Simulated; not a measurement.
# B_i (void) (−1) in a 126-atom cell of Si3N4 (P6_3/m)

How does the lattice of Si3N4 (P6_3/m) respond to B_i (void) at charge −1, and which states lie at the filling edge? The model is a cell of 126 host atoms with 1 B put in.

Program: an electronic-structure code. Level of theory: plane-wave PAW DFT, PBEsol; relaxation and single points of a defect supercell at fixed charge in a uniform background. Results are calculated unless marked as measured.

## Step 1: The structure

The cell holds 127 atoms: 54 Si, 72 N and 1 B. Cell: a = 13.206 Å, b = 13.206 Å, c = 8.731 Å, α = 90.0°, β = 90.0°, γ = 120.0°. It derives from Si3N4 (space group P6_3/m). Nearest the centre at fractional (0.000, 1.000, 0.667): B127 at 0.00 Å, N121 at 2.52 Å, N117 at 2.52 Å, N112 at 2.52 Å, N76 at 2.52 Å, N69 at 2.52 Å, N84 at 2.52 Å, Si102 at 2.79 Å. The cell carries charge −1.

Screening for the image-charge correction: ε∞ = (4.29, 4.29, 4.37), ε0 = (8.29, 8.29, 8.25), from a response run on this crystal (DFPT, PBEsol) at that run's own cell.

The cell's shortest repeat is 8.7 Å.

## Step 2: Relaxation, PBEsol

Random displacements of about 0.05 Å break the site symmetry at the start, so that the relaxation can reach a distorted minimum if there is one. Forces are taken at one point at (¼, ¼, ¼). The cell holds 1 electron more than the neutral one, with a uniform background that keeps it neutral on the whole.

qm1.relax/input.yaml

```yaml
crystal:
  lattice:
    - [11.43668588, 6.60297367, 0.0]
    - [-11.43668588, 6.60297367, 0.0]
    - [0.0, 0.0, 2.91025578]
  atoms:
    - { symbol: Si, position: [0.01950046, 0.80655545, 0.75] }
    - { symbol: Si, position: [0.3528338, 0.47322211, 0.75] }
    - { symbol: Si, position: [0.68616713, 0.13988878, 0.75] }
    - { symbol: Si, position: [0.21294502, 0.01950046, 0.25] }
    - { symbol: Si, position: [0.54627835, 0.68616713, 0.25] }
    - { symbol: Si, position: [0.87961168, 0.3528338, 0.25] }
    - { symbol: Si, position: [0.13988878, 0.45372165, 0.25] }
    - { symbol: Si, position: [0.47322211, 0.12038832, 0.25] }
    - { symbol: Si, position: [0.80655545, 0.78705498, 0.25] }
    - { symbol: Si, position: [0.19344455, 0.21294502, 0.75] }
    - { symbol: Si, position: [0.52677789, 0.87961168, 0.75] }
    - { symbol: Si, position: [0.86011122, 0.54627835, 0.75] }
    - { symbol: Si, position: [0.12038832, 0.6471662, 0.75] }
    - { symbol: Si, position: [0.45372165, 0.31383287, 0.75] }
    - { symbol: Si, position: [0.78705498, 0.98049954, 0.75] }
    - { symbol: Si, position: [0.31383287, 0.86011122, 0.25] }
    - { symbol: Si, position: [0.6471662, 0.52677789, 0.25] }
    - { symbol: Si, position: [0.98049954, 0.19344455, 0.25] }
    - { symbol: "N", position: [0.0, 0.66666667, 0.75] }
    - { symbol: "N", position: [0.33333333, 0.33333333, 0.75] }
    - { symbol: "N", position: [0.66666667, 0.0, 0.75] }
    - { symbol: "N", position: [0.0, 0.33333333, 0.25] }
    - { symbol: "N", position: [0.33333333, 0.0, 0.25] }
    - { symbol: "N", position: [0.66666667, 0.66666667, 0.25] }
    - { symbol: "N", position: [0.21345843, 0.45653274, 0.75] }
    - { symbol: "N", position: [0.54679176, 0.12319941, 0.75] }
    - { symbol: "N", position: [0.8801251, 0.78986608, 0.75] }
    - { symbol: "N", position: [0.09025902, 0.8801251, 0.25] }
    - { symbol: "N", position: [0.42359235, 0.54679176, 0.25] }
    - { symbol: "N", position: [0.75692569, 0.21345843, 0.25] }
    - { symbol: "N", position: [0.12319941, 0.57640765, 0.25] }
    - { symbol: "N", position: [0.45653274, 0.24307431, 0.25] }
    - { symbol: "N", position: [0.78986608, 0.90974098, 0.25] }
    - { symbol: "N", position: [0.21013392, 0.09025902, 0.75] }
    - { symbol: "N", position: [0.54346726, 0.75692569, 0.75] }
    - { symbol: "N", position: [0.87680059, 0.42359235, 0.75] }
    - { symbol: "N", position: [0.1198749, 0.21013392, 0.25] }
    - { symbol: "N", position: [0.45320824, 0.87680059, 0.25] }
    - { symbol: "N", position: [0.78654157, 0.54346726, 0.25] }
    - { symbol: "N", position: [0.24307431, 0.78654157, 0.75] }
    - { symbol: "N", position: [0.57640765, 0.45320824, 0.75] }
    - { symbol: "N", position: [0.90974098, 0.1198749, 0.75] }
  supercell: [1, 1, 3]
  defects: [{ interstitial: { symbol: B, position: [0.0, 1.0, 0.666667] } }]
total_charge: -1
basis:
  ecutwfc: 420
  xc_grid: 2
hamiltonian:
  xc: pbesol
  pseudopotentials: { kind: paw, paw: { folder: soft_1 }, xc_functional: pbe }
kpoints:
  mp_grid: { grid: [1, 1, 1], shift: [0.25, 0.25, 0.25] }
scf:
  occupations: { method: fixed }
  max_iter: 100
output:
  forces: true
  charged_corrections: { epsilon: [4.29, 4.29, 4.37], static_epsilon: [8.29, 8.29, 8.25] }
relax:
  f_tol: 0.02
  max_steps: 80
  random_displacement: { amplitude: 0.05, seed: 6138 }
checkpoint:
  write: "../qm1.relax.run"
  compress: false
  write_wavefunctions: true
  write_every: 100000
```

Command:

```bash
> dft run input.yaml --threads 4 --pin off --max-ram 15073MiB --backend cpu --events-out ev --progress --plain --runs-dir out
```

Numbers of over 12 decimals in the logs are rounded to 6 here.

The log of the run:

```text
[... repeated set-up lines and file paths are left out, and long positions are rounded to six places ...]
Engine: dft, aarch64-unknown-linux-gnu
Pseudopotentials: kind: paw
Pseudopotential: Si, paw, valence charge 4, recommended cutoff 420 eV (normal), soft_1/Si.paw
Pseudopotential: N, paw, valence charge 5, recommended cutoff 420 eV (normal), soft_1/N.paw
Pseudopotential: B, paw, valence charge 3, recommended cutoff 420 eV (normal), soft_1/B.paw
Functional definition: PBEsol
  exchange = pbesol_x
  correlation = pbesol_c
Crystal: 127 atoms, lattice volume = 1318.628 Å³
Basis set: ecut = 420 eV, 25805 PW (Γ), exchange–correlation on 180×180×120 points (8 copies of the dense FFT grid, shifted against one another)
Bands: 417, of which v1, the nominal top of the filled ones, is band 290 counted from 1 (289 counted from 0)
Symmetry: 1 space group operations
k-points: 1
Non-local potential: Si, projectors of the file, l = 0: 2, l = 1: 2, l = 2: 1
Non-local potential: N, projectors of the file, l = 0: 2, l = 1: 2, l = 2: 1
Non-local potential: B, projectors of the file, l = 0: 2, l = 1: 2, l = 2: 1
PAW form: soft (Blöchl's): semilocal exchange-correlation on the pseudo side does not see the compensation charge
PAW frozen core: Si, regenerated for the run's functional, and the local potential with it (the file was generated under x = pbe(κ = 0.804, μ = 0.219515), c = pbe(β = 0.066725))
PAW frozen core: N, regenerated for the run's functional, and the local potential with it (the file was generated under x = pbe(κ = 0.804, μ = 0.219515), c = pbe(β = 0.066725))
PAW frozen core: B, regenerated for the run's functional, and the local potential with it (the file was generated under x = pbe(κ = 0.804, μ = 0.219515), c = pbe(β = 0.066725))
PAW one-centre angular grid: Si, 110 points (default); XC on 64 Gauss nodes
PAW one-centre angular grid: N, 110 points (default); XC on 64 Gauss nodes
PAW one-centre angular grid: B, 110 points (default); XC on 64 Gauss nodes
Initial density: superposition of atomic densities (chi_scale 0.1, normalization cell, long waves kept (reshape's long-wave potential 0.15 eV rms))
Initial wavefunctions: pseudopotential atomic-orbital guess
Functional: x = pbesol(κ = 0.804, μ = 0.123457), c = pbesol(β = 0.046)
SCF iter   1: F=—  HF=-61186.738492 eV  |F-HF|=—  |Δ(HF+E_count)|=         —  Δρ=1.46e-1  dr2=2.96e2  ethr=3.10e-3  ⟨swp⟩=6.0  Hψ=1655  notcnv=0  defer=125
preconditioner: auto → Resta (q_TF=auto, 2.379 Å⁻¹)  ε∞=3.6  [insulator: Δε(μ)=0.483 eV  Ē_g=15.262 eV  n_scr=282 (ndim 8)  ℏωp=24.6 eV  f_vac=0.008  ε∞_Penn≈3.6]
SCF iter   2: F=—  HF=-61097.279846 eV  |F-HF|=—  |Δ(HF+E_count)|=    8.95e1  Δρ=4.82e-2  dr2=1.82e1  ethr=3.10e-3  ⟨swp⟩=4.0  Hψ=948  notcnv=0  defer=122
SCF iter   3: F=—  HF=-61093.946066 eV  |F-HF|=—  |Δ(HF+E_count)|=    3.33e0  Δρ=2.33e-2  dr2=4.14e0  ethr=3.10e-3  ⟨swp⟩=3.0  Hψ=307  notcnv=0  defer=124
SCF iter   4: F=—  HF=-61093.723040 eV  |F-HF|=—  |Δ(HF+E_count)|=   2.23e-1  Δρ=7.07e-3  dr2=2.28e0  ethr=7.14e-4  ⟨swp⟩=4.0  Hψ=493  notcnv=0  defer=125
SCF iter   5: F=—  HF=-61093.358226 eV  |F-HF|=—  |Δ(HF+E_count)|=   3.65e-1  Δρ=2.18e-3  dr2=1.61e-1  ethr=3.94e-4  ⟨swp⟩=4.0  Hψ=436  notcnv=0  defer=124
SCF iter   6: F=—  HF=-61093.393950 eV  |F-HF|=—  |Δ(HF+E_count)|=   3.57e-2  Δρ=2.27e-3  dr2=3.29e-1  ethr=2.78e-5  ⟨swp⟩=6.0  Hψ=725  notcnv=0  defer=124
SCF iter   7: F=—  HF=-61093.372184 eV  |F-HF|=—  |Δ(HF+E_count)|=   2.18e-2  Δρ=4.51e-4  dr2=3.43e-3  ethr=2.78e-5  ⟨swp⟩=5.0  Hψ=360  notcnv=0  defer=125
SCF iter   8: F=—  HF=-61093.372199 eV  |F-HF|=—  |Δ(HF+E_count)|=   1.50e-5  Δρ=1.62e-4  dr2=5.95e-4  ethr=5.91e-7  ⟨swp⟩=3.0  Hψ=637  notcnv=0  defer=125
SCF iter   9: F=—  HF=-61093.372632 eV  |F-HF|=—  |Δ(HF+E_count)|=   4.33e-4  Δρ=6.61e-5  dr2=1.01e-4  ethr=1.03e-7  ⟨swp⟩=2.0  Hψ=545  notcnv=0  defer=125
SCF iter  10: F=—  HF=-61093.372728 eV  |F-HF|=—  |Δ(HF+E_count)|=   9.58e-5  Δρ=2.96e-5  dr2=2.64e-5  ethr=1.74e-8  ⟨swp⟩=3.0  Hψ=553  notcnv=0  defer=125
SCF iter  11: F=-61093.372727 eV  HF=-61093.372734 eV  |F-HF|=7.10e-6  |Δ(HF+E_count)|=   6.10e-6  Δρ=1.94e-5  dr2=9.98e-6  ethr=1.72e-9  ⟨swp⟩=5.0  Hψ=1201  notcnv=0
SCF 1 converged in 11 iterations: F = -61093.372727 eV  dr2 = 9.98e-6
  greatest PAW one-centre occupation: 0.797 electrons in one spin orbital (limit 2), on the N atom at site 116 (counted from 0), in its partial waves of l = 0
relax step   1: F+E_penalty+E_count = -61093.37272653 eV  Δ(F+E_penalty+E_count) = +0.000e0 eV  max|allowed force component| = 3.304e0 eV/Å  Δτ_max = 0.0000 Å  (11 SCF iters, dr2 threshold 1.00e-5 eV, accepted)
[... the SCF cycles and remarks between the steps are left out from here to the last step ...]
relax step   2: F+E_penalty+E_count = -61096.87723934 eV  Δ(F+E_penalty+E_count) = -3.505e0 eV  max|allowed force component| = 1.884e0 eV/Å  Δτ_max = 0.0883 Å  (5 SCF iters, dr2 threshold 1.00e-4 eV, accepted)
relax step   3: F+E_penalty+E_count = -61098.58068090 eV  Δ(F+E_penalty+E_count) = -1.703e0 eV  max|allowed force component| = 3.771e-1 eV/Å  Δτ_max = 0.1043 Å  (6 SCF iters, dr2 threshold 1.00e-4 eV, accepted)
relax step   4: F+E_penalty+E_count = -61098.64487306 eV  Δ(F+E_penalty+E_count) = -6.419e-2 eV  max|allowed force component| = 2.359e-1 eV/Å  Δτ_max = 0.1949 Å  (7 SCF iters, dr2 threshold 8.89e-6 eV, accepted)
relax step   5: F+E_penalty+E_count = -61098.69129549 eV  Δ(F+E_penalty+E_count) = -4.642e-2 eV  max|allowed force component| = 5.145e-1 eV/Å  Δτ_max = 0.0786 Å  (7 SCF iters, dr2 threshold 3.48e-6 eV, accepted)
relax step   6: F+E_penalty+E_count = -61098.84958702 eV  Δ(F+E_penalty+E_count) = -1.583e-1 eV  max|allowed force component| = 1.259e0 eV/Å  Δτ_max = 0.1914 Å  (5 SCF iters, dr2 threshold 1.00e-4 eV, accepted)
relax step   7: F+E_penalty+E_count = -61099.14183764 eV  Δ(F+E_penalty+E_count) = -2.923e-1 eV  max|allowed force component| = 1.352e0 eV/Å  Δτ_max = 0.1951 Å  (6 SCF iters, dr2 threshold 1.00e-4 eV, accepted)
relax step   8: F+E_penalty+E_count = -61099.32580162 eV  Δ(F+E_penalty+E_count) = -1.840e-1 eV  max|allowed force component| = 1.550e0 eV/Å  Δτ_max = 0.1951 Å  (6 SCF iters, dr2 threshold 1.00e-4 eV, accepted)
relax step   9: F+E_penalty+E_count = -61099.45067999 eV  Δ(F+E_penalty+E_count) = -1.249e-1 eV  max|allowed force component| = 6.203e-1 eV/Å  Δτ_max = 0.2000 Å  (6 SCF iters, dr2 threshold 1.00e-4 eV, accepted)
relax step  10: F+E_penalty+E_count = -61099.60271508 eV  Δ(F+E_penalty+E_count) = -1.520e-1 eV  max|allowed force component| = 4.070e-1 eV/Å  Δτ_max = 0.0423 Å  (5 SCF iters, dr2 threshold 6.16e-5 eV, accepted)
[...]
relax step  15: F+E_penalty+E_count = -61099.72782297 eV  Δ(F+E_penalty+E_count) = -9.436e-3 eV  max|allowed force component| = 1.586e-1 eV/Å  Δτ_max = 0.0716 Å  (6 SCF iters, dr2 threshold 4.00e-6 eV, accepted)
relax step  16: F+E_penalty+E_count = -61099.74143961 eV  Δ(F+E_penalty+E_count) = -1.362e-2 eV  max|allowed force component| = 2.223e-1 eV/Å  Δτ_max = 0.0769 Å  (5 SCF iters, dr2 threshold 1.76e-5 eV, accepted)
relax step  17: F+E_penalty+E_count = -61099.76510388 eV  Δ(F+E_penalty+E_count) = -2.366e-2 eV  max|allowed force component| = 3.381e-1 eV/Å  Δτ_max = 0.0712 Å  (5 SCF iters, dr2 threshold 4.94e-5 eV, accepted)
relax step  18: F+E_penalty+E_count = -61099.80900339 eV  Δ(F+E_penalty+E_count) = -4.390e-2 eV  max|allowed force component| = 5.785e-1 eV/Å  Δτ_max = 0.1134 Å  (5 SCF iters, dr2 threshold 1.00e-4 eV, accepted)
relax step  19: F+E_penalty+E_count = -61099.87430012 eV  Δ(F+E_penalty+E_count) = -6.530e-2 eV  max|allowed force component| = 5.349e-1 eV/Å  Δτ_max = 0.0574 Å  (5 SCF iters, dr2 threshold 1.00e-4 eV, accepted)
relax step  20: F+E_penalty+E_count = -61100.03189839 eV  Δ(F+E_penalty+E_count) = -1.576e-1 eV  max|allowed force component| = 2.551e-1 eV/Å  Δτ_max = 0.1952 Å  (6 SCF iters, dr2 threshold 1.00e-4 eV, accepted)
relax step  21: F+E_penalty+E_count = -61100.04998926 eV  Δ(F+E_penalty+E_count) = -1.809e-2 eV  max|allowed force component| = 3.250e-1 eV/Å  Δτ_max = 0.0658 Å  (5 SCF iters, dr2 threshold 1.48e-5 eV, accepted)
relax step  22: F+E_penalty+E_count = -61100.06946181 eV  Δ(F+E_penalty+E_count) = -1.947e-2 eV  max|allowed force component| = 2.809e-1 eV/Å  Δτ_max = 0.0392 Å  (5 SCF iters, dr2 threshold 2.40e-5 eV, accepted)
relax step  23: F+E_penalty+E_count = -61100.06968379 eV  Δ(F+E_penalty+E_count) = -2.220e-4 eV  max|allowed force component| = 2.487e-1 eV/Å  Δτ_max = 0.0426 Å  (5 SCF iters, dr2 threshold 5.89e-5 eV, accepted)
relax step  24: F+E_penalty+E_count = -61100.08122521 eV  Δ(F+E_penalty+E_count) = -1.154e-2 eV  max|allowed force component| = 1.019e-1 eV/Å  Δτ_max = 0.0302 Å  (4 SCF iters, dr2 threshold 4.62e-5 eV, accepted)
relax step  25: F+E_penalty+E_count = -61100.08452142 eV  Δ(F+E_penalty+E_count) = -3.296e-3 eV  max|allowed force component| = 4.061e-2 eV/Å  Δτ_max = 0.0287 Å  (5 SCF iters, dr2 threshold 1.75e-6 eV, accepted)
SCF iter   1: F=—  HF=-61100.086147 eV  |F-HF|=—  |Δ(HF+E_count)|=         —  Δρ=3.72e-4  dr2=1.42e-3  ethr=4.08e-6  ⟨swp⟩=5.0  Hψ=799  notcnv=0  defer=125
SCF iter   2: F=—  HF=-61100.085810 eV  |F-HF|=—  |Δ(HF+E_count)|=   3.37e-4  Δρ=1.93e-4  dr2=3.49e-4  ethr=2.45e-7  ⟨swp⟩=3.0  Hψ=623  notcnv=0  defer=125
SCF iter   3: F=—  HF=-61100.085715 eV  |F-HF|=—  |Δ(HF+E_count)|=   9.51e-5  Δρ=5.24e-5  dr2=3.16e-5  ethr=6.02e-8  ⟨swp⟩=2.0  Hψ=514  notcnv=0  defer=123
SCF iter   4: F=—  HF=-61100.084851 eV  |F-HF|=—  |Δ(HF+E_count)|=   8.63e-4  Δρ=1.36e-5  dr2=1.78e-6  ethr=5.44e-9  ⟨swp⟩=2.0  Hψ=584  notcnv=0  defer=123
SCF iter   5: F=—  HF=-61100.084852 eV  |F-HF|=—  |Δ(HF+E_count)|=   1.59e-7  Δρ=3.47e-6  dr2=1.80e-7  ethr=3.07e-10  ⟨swp⟩=2.0  Hψ=546  notcnv=0  defer=123
SCF iter   6: F=-61100.084852 eV  HF=-61100.084852 eV  |F-HF|=3.61e-9  |Δ(HF+E_count)|=   4.95e-8  Δρ=1.53e-6  dr2=3.19e-8  ethr=1.72e-11  ⟨swp⟩=4.0  Hψ=1263  notcnv=0
SCF 26 converged in 6 iterations: F = -61100.084852 eV  dr2 = 3.19e-8
relax step  26: F+E_penalty+E_count = -61100.08485168 eV  Δ(F+E_penalty+E_count) = -3.303e-4 eV  max|allowed force component| = 1.789e-2 eV/Å  Δτ_max = 0.0048 Å  (6 SCF iters, accepted)
NSCF: frozen V_eff on 1 k-points
the band table was solved once a step of the walk had ended and its energy, with any forces and stress, was formed, with the checks that follow a solve (2194 applications of the Hamiltonian). They found nothing against the state; [...]
SCF converged after 6 iterations
Free energy (F): -61100.084852 eV
Harris-Foulkes:  -61100.084852 eV  (|F-HF|=3.61e-9)
Internal energy: -61100.084852 eV  (E = F + TS)
E sigma→0 (E₀):  -61100.084852 eV
Fermi energy:    10.007882 eV
--- Per-component energies (eV) ---
  E_band       = 549.555322
  E_kinetic    = 12016.004061
  E_local      = -18059.217040  (includes V_loc(G=0)·N_el)
  E_nonlocal   = 3685.697484
  E_hartree    = 6346.143411
  E_xc         = -7417.193077
  E_vxc        = -8184.072731  (∫ρ·V_xc dr)
  E_paw        = -35870.588676  (= ΣΔE_a)
  E_vpaw       = -1601.208607  (= ΣTr[D̂ρ^β])
  E_aug_tail   = 0.064454  (compensation charges beyond the density's cutoff)
  E_ewald      = -21804.737572
  E_core_change = 3.742103  (= ΣΔE_core)
  E_smearing   = -0.000000  (= −TS)
  E_closure    = 0.000000  (closes the sum)
  E_deformation_potential = -16.381094  (in the stress; not in F)
  Σ components = -61100.084852   (vs F -61100.084852, Δ=0.00e0)
--- Forces (eV/Å), atoms counted from 1 ---
  atom   1  Si    -0.00441967     0.00505604     0.00242435
  atom   2  Si    -0.00280658     0.00356973    -0.00245965
  [... 66 atoms left out ...]
  atom  69  N      0.00615925    -0.00974210     0.00242427
  [... 6 atoms left out ...]
  atom  76  N      0.00008110    -0.00179260    -0.00164009
  [... 7 atoms left out ...]
  atom  84  N     -0.00245972    -0.00123902    -0.00657161
  [... 3 atoms left out ...]
  atom  88  Si     0.00617244    -0.00539501     0.00072366
  [... 4 atoms left out ...]
  atom  93  Si     0.00225193    -0.00738372     0.00235531
  [... 8 atoms left out ...]
  atom 102  Si     0.00383000    -0.00692361     0.00704330
  [... 9 atoms left out ...]
  atom 112  N     -0.00031257     0.00534367    -0.00079741
  [... 4 atoms left out ...]
  atom 117  N      0.00784240    -0.00186814    -0.00912681
  [... 3 atoms left out ...]
  atom 121  N      0.00035352    -0.00053497    -0.00738623
  [... 5 atoms left out ...]
  atom 127  B      0.00072437     0.00142526    -0.00094810
  max |Σ_I F_I| component: 2.87e-5 eV/Å
--- Charged-cell corrections in eV (Makov–Payne, q = -1.000 e, ε = [8.290, 8.290, 8.250]) ---
  F (periodic)     = -61100.084852  (uncorrected; the corrections below are reported, never added to it)
  E_corr1          = +0.218289  (monopole, q²α_M/2ε̄L, of the cell on which ε is isotropic)
  F Makov-Payne    = -61099.866562  (F + E_corr1; no measured alignment; for a localised charge, not one spread in a band: unchecked)
  no potential alignment in this run, which stands beside a crystal: run the host's input off dft write-host-input, and read the two finished runs by dft place-levels (neither reads a slab, a wire or a sheet, whose cell leaves a vacuum)
--- Band table (eV) ---
  k-point 0: bands = ["-9.8241", "-9.6653", "-9.5829", "-9.2313", [... 409 left out ...] "17.2281", "17.2457", "17.2632", "17.2989"]
--- Relaxed structure (26 steps of the walk, 26 accepted, 0 SCFs on fresh bases) ---
  F+E_penalty+E_count = -61100.08485168 eV   max|allowed force component| = 1.789e-2 eV/Å
  atoms:
    - { symbol: Si, position: [0.019642, 0.807365, 0.250571] }
    - { symbol: Si, position: [0.353087, 0.472213, 0.250681] }
    [... 66 atoms left out ...]
    - { symbol: N, position: [0.874475, 0.781183, 0.583749] }
    [... 6 atoms left out ...]
    - { symbol: N, position: [0.225449, 0.092800, 0.583676] }
    [... 7 atoms left out ...]
    - { symbol: N, position: [0.922126, 0.131441, 0.583630] }
    [... 3 atoms left out ...]
    - { symbol: Si, position: [0.216892, 0.019247, 0.750114] }
    [... 4 atoms left out ...]
    - { symbol: Si, position: [0.803504, 0.782356, 0.751995] }
    [... 8 atoms left out ...]
    - { symbol: Si, position: [0.984069, 0.204227, 0.759471] }
    [... 9 atoms left out ...]
    - { symbol: N, position: [0.090579, 0.881242, 0.750415] }
    [... 4 atoms left out ...]
    - { symbol: N, position: [0.779709, 0.900296, 0.758566] }
    [... 3 atoms left out ...]
    - { symbol: N, position: [0.121815, 0.221268, 0.761556] }
    [... 5 atoms left out ...]
    - { symbol: B, position: [-0.015191, 0.047466, 0.584098] }
```

The job ended after 8.8 min (4 threads of Arm Neoverse V2, shared host; peak memory 3.1 GiB).

Step by step (22 of 26):

```tsv
step	energy less that of the first step (eV)	largest force component (eV/Å)
1	0.0000	3.3043
2	-3.5045	1.8836
3	-5.2080	0.3771
5	-5.3186	0.5145
6	-5.4769	1.2585
7	-5.7691	1.3523
8	-5.9531	1.5504
9	-6.0780	0.6203
11	-6.2665	0.5239
12	-6.3181	0.2592
13	-6.3339	0.1400
14	-6.3457	0.1171
15	-6.3551	0.1586
16	-6.3687	0.2223
18	-6.4363	0.5785
19	-6.5016	0.5349
20	-6.6592	0.2551
21	-6.6773	0.3250
22	-6.6967	0.2809
24	-6.7085	0.1019
25	-6.7118	0.0406
26	-6.7121	0.0179
```

The atoms that moved most (Å, from the sites as typed, ahead of the random displacement, the mean shift of all atoms taken out):

```tsv
atom	dx	dy	dz	length
B127	-0.716	0.213	-0.719	1.036
Si52	-0.024	-0.430	0.004	0.431
Si57	0.270	0.097	0.009	0.288
N76	0.147	0.117	0.005	0.188
N121	-0.105	0.086	0.103	0.170
N79	-0.106	0.089	-0.093	0.167
N62	-0.020	-0.165	0.006	0.166
N84	0.010	0.158	0.005	0.158
```

The largest force component ends at 0.0179 eV/Å, within the tolerance of 0.02 eV/Å. The energy fell by 6.71 eV, counted from the randomly displaced start.

Neighbours of B127 at the end:

```tsv
atom	distance (Å)
N84	1.683
Si57	2.056
Si52	2.094
Si102	2.579
Si60	2.583
N121	2.606
N79	2.613
N75	2.853
N117	2.858
```

Among the atoms that came to bonding distance: Si52–B127 2.09 Å (from 2.79); Si57–B127 2.06 Å (from 2.79).

(Part 1 of 2 ends here.)

[Logs are printed without paths, hosts, clocks, repeated set-up lines and the standing remarks that a program may print on its own settings, such as how far it seeks lower states.]

[Hosts, paths, dates, database ids (printed as entryN), source tags and the programs' standing remarks are cut or masked in the printed files.]

[A defect's name tells the site on which it was built; relaxed atoms can leave that site.]

[For some hosts the program warned that the k-mesh of the response run may be too coarse for force constants and the static dielectric constant; such warnings are not shown here.]
